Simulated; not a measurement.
## From HSE06 to G0W0: Diamond (Fd-3m, 2 atoms a cell)

Aim: the quasiparticle gap of Diamond (Fd-3m, 2 atoms a cell), starting from HSE06.

Main program and level: unnamed code; HSE06, then G0W0 on it, plane waves, PAW.

**The experiments to reproduce.**

- Gap 5.47 eV: experimental band gap used as input; bulk crystal (quoted in “Enhanced Electron Emission Performance and Air‐Surface Stability in ScO‐Terminated Diamond for Thermionic Energy Converters”, 2024, pmc:11600692).

- Gap 5.5 eV: band gap, experimental literature value; bulk crystal (quoted in “Fermi level pinning by defects can explain the large reported carbon 1s binding energy variations in diamond”, 2019, arxiv:1902.02958).

Most raw output is cut from this account.

In doubt: masses and optical values from hybrid runs of this build are listed as unsure (step 3), which bears on the screening that GW takes from such a start.

**1. Set-up**

The structure is cubic, space group Fd-3m (No. 227). Conventional cell: a = 3.567 Å, b = 3.567 Å, c = 3.567 Å, α = 90.00°, β = 90.00°, γ = 90.00°. Nearest to C lie 4 C at 1.54 Å.

The cell and positions come from the Crystallography Open Database and are kept as given unless a step says otherwise.

**2. HSE06 levels on the mesh and at the corners of the zone**

The screened hybrid is the usual rung above semilocal functionals: a quarter of exact exchange, cut off beyond a few ångström.

This step: DFT, HSE06, plane waves, PAW; PAW set soft_1.

Input file input.yaml:

```yaml
crystal:
  lattice:
    - [0.0, 1.78337, 1.78337]
    - [1.78337, 0.0, 1.78337]
    - [1.78337, 1.78337, 0.0]
  atoms:
    - { symbol: C, position: [0.0, 0.0, 0.0] }
    - { symbol: C, position: [0.25, 0.25, 0.25] }
kpoints:
  mp_grid: { grid: [8, 8, 8] }
  band_path:
    path:
      - [0.0, 0.0, 0.0]
      - [0.5, 0.0, 0.5]
      - [0.625, 0.25, 0.625]
      - [0.375, 0.375, 0.75]
      - [0.5, 0.5, 0.5]
      - [0.5, 0.25, 0.75]
      - [0.35, 0.0, 0.35]
    npoints: 1
hamiltonian:
  xc: hse06
  pseudopotentials: { kind: paw, paw: { folder: soft_1 } }
scf:
  occupations: { method: fixed }
  n_extra_bands: 4
output:
  eigenvalues: true
```

Launch:

```console
$ dft run input.yaml --threads 4 --pin off --max-ram 138240MiB --backend cuda --events-out ev --progress --plain --runs-dir out --devices 1 --max-vram 26GiB
```

Wall time 25 s (1 × NVIDIA H100 80GB HBM3 (shared by 3 runs) with 4 threads of AMD EPYC 7R13 (Zen 3), shared host); peak memory 1 GiB; 10 s of CPU time.

This step gave:

```yaml
gap: 5.289 eV
valence_top_at: Γ
conduction_bottom_at: k = (0.000, 0.375, 0.375)
least_direct_gap: 6.976 eV
exact_exchange_fraction: 0.25
```

The gap is indirect, with the least direct gap 1.69 eV higher.

**3. The quasiparticle correction**

G0W0 replaces the xc potential by the self-energy, built once from these orbitals. Only a window of levels is corrected, while the sums run over the empty bands that the input names. This step takes hard PAW files.

This step: G0W0 on HSE06, plane waves, PAW.

Input file input.yaml:

```yaml
crystal:
  lattice:
    - [0.0, 1.78337, 1.78337]
    - [1.78337, 0.0, 1.78337]
    - [1.78337, 1.78337, 0.0]
  atoms:
    - { symbol: C, position: [0.0, 0.0, 0.0] }
    - { symbol: C, position: [0.25, 0.25, 0.25] }
kpoints:
  mp_grid: { grid: [12, 12, 12] }
hamiltonian:
  xc: hse06
  pseudopotentials: { kind: paw, source: dft }
scf:
  occupations: { method: fixed }
gw:
  n_empty_bands: 101
  ecut_chi: 250
  qp_bands: [v2, c2]
  qp_kpoints: band_edges
  screening: { model: contour_deformation }
```

Wall time 2.5 min (1 × NVIDIA H100 80GB HBM3 (shared by 3 runs) with 4 threads); peak memory 2.1 GiB; 3.8 min of CPU time.

This step gave:

| Item | Value |
| --- | --- |
| bands summed | 105 |
| RPA ε∞ on this mesh (eigenvalues) | 4.828, 4.828, 4.828 |
| plane waves in the screening matrix | 113 |
| q-points in the mesh | 1728 |
| G0W0 gap on the mesh | 5.982 eV |
| k of the valence top | 0, 0, 0 |
| k of the conduction bottom | 0, 0.3333, 0.3333 |
| starting gap on the mesh | 5.316 eV |
| Z at the valence top | 0.8459 |
| Z at the conduction bottom | 0.8555 |
| least direct G0W0 gap on the computed points | 7.838 eV |

The gap on the mesh goes from 5.32 eV to 5.98 eV, a correction of +0.67 eV. Between the two edge states, bare exchange in place of the xc potential would open the gap by 6.77 eV, and correlation takes back 6.10 eV. The start differs from the 5.29 eV found before because this mesh misses an edge (the files differ too).

Limits: finite bands, cutoff and mesh. v1 is the top filled band, c1 the lowest empty one. The levels before and after the correction (eV, zero at the valence-band top of each column):

```
       conduction bottom  valence top
HSE06               5.32         0.00
 G0W0               5.98         0.00
```

```
                       level  occupation  energy (eV)
HSE06                Γ v2-v1           2        0.000
HSE06                Γ c1-c2           0        6.978
HSE06  (0 0.333 0.333) v2-v1           2       -5.781
HSE06     (0 0.333 0.333) c1           0        5.316
HSE06     (0 0.333 0.333) c2           0        9.033
 G0W0                Γ v2-v1           2        0.000
 G0W0                Γ c1-c2           0        7.838
 G0W0  (0 0.333 0.333) v2-v1           2       -5.744
 G0W0     (0 0.333 0.333) c1           0        5.982
 G0W0     (0 0.333 0.333) c2           0        9.626
```

Mean over the mesh in bins of 0.25 1/Å. The static inverse dielectric function, diagonal by length of q+G:

```
length of q+G (Å⁻¹)  static inverse dielectric function, diagonal
               0.27                                         0.218
               0.49                                         0.240
               1.01                                         0.325
               1.25                                         0.372
               1.75                                         0.471
               2.00                                         0.519
               2.50                                         0.611
               2.75                                         0.650
               3.25                                         0.723
               3.50                                         0.754
               4.01                                         0.808
               4.25                                         0.831
               4.75                                         0.870
               5.00                                         0.887
               5.50                                         0.916
               5.75                                         0.929
               6.26                                         0.950
               6.50                                         0.958
               7.00                                         0.971
               7.25                                         0.977
               7.75                                         0.984
               7.99                                         0.987
```

The parts of the quasiparticle energy at the two band edges (eV; QP = start + Σx + Σc − Vxc):

```
 run               edge  start      Σx     Σc     Vxc     Z     QP
G0W0        valence top  12.74  -20.13   1.35  -18.29  0.85  12.25
G0W0  conduction bottom  18.06   -9.59  -4.76  -14.52  0.86  18.23
```

For a hybrid start, Vxc holds its share of exact exchange.

The mesh misses an edge: the HSE06 gap is 5.32 eV on it and 5.29 eV over the chosen points and its own mesh together. Taking the shift of +0.67 eV as rigid gives 5.95 eV for the zone.

**4. Results**

* HSE06 gap: 5.29 eV, indirect
* G0W0 gap on the mesh: 5.98 eV, from k = Γ to k = (0.000, 0.333, 0.333)
* G0W0 gap over the zone (rigid shift): 5.95 eV
* GW settings: 12×12×12 mesh, 101 empty bands, screening to 250 eV, hard PAW files
* known limits: not at the basis limit

The correction moves the gap on the mesh from 5.32 eV to 5.98 eV (+0.67 eV): the valence edge shifts by −0.50 eV and the conduction edge by +0.17 eV on the run's own scale. Z is 0.85 and 0.86 at the edges, as usual for well-defined quasiparticles. The GW step took 2.5 min, about 6.1 times the 25 s of the HSE06 step. Bands and cutoff are finite, so the gap is not at the basis limit. The miss can reach some tenths of an eV and take either sign; the mesh is an error of its own. Against experiment, by G0W0@HSE06: the gap of 5.95 eV lies +0.48 eV from the measured 5.47 eV (kind not stated, quoted 2024); the gap of 5.95 eV lies +0.45 eV from the measured 5.5 eV (kind not stated, quoted 2019). The calculation has static nuclei and no excitons; a measured gap holds zero-point and thermal motion, which mostly lowers it.

[Paths, hosts, dates, memory and timing lines, banners, echoed tables and standing remarks are left out of the program output.]

[Logs are printed without paths, hosts, clocks, repeated set-up lines and the standing remarks that a program may print on its own settings, such as how far it seeks lower states.]

[Runs of the session that timed out or met a known fault of the program may be left out.]

[Cells called generated may have been cut or substituted from an entry of the Crystallography Open Database or the Materials Project.]

[Hosts, paths, dates, database ids (printed as entryN), source tags and the programs' standing remarks are cut or masked in the printed files.]
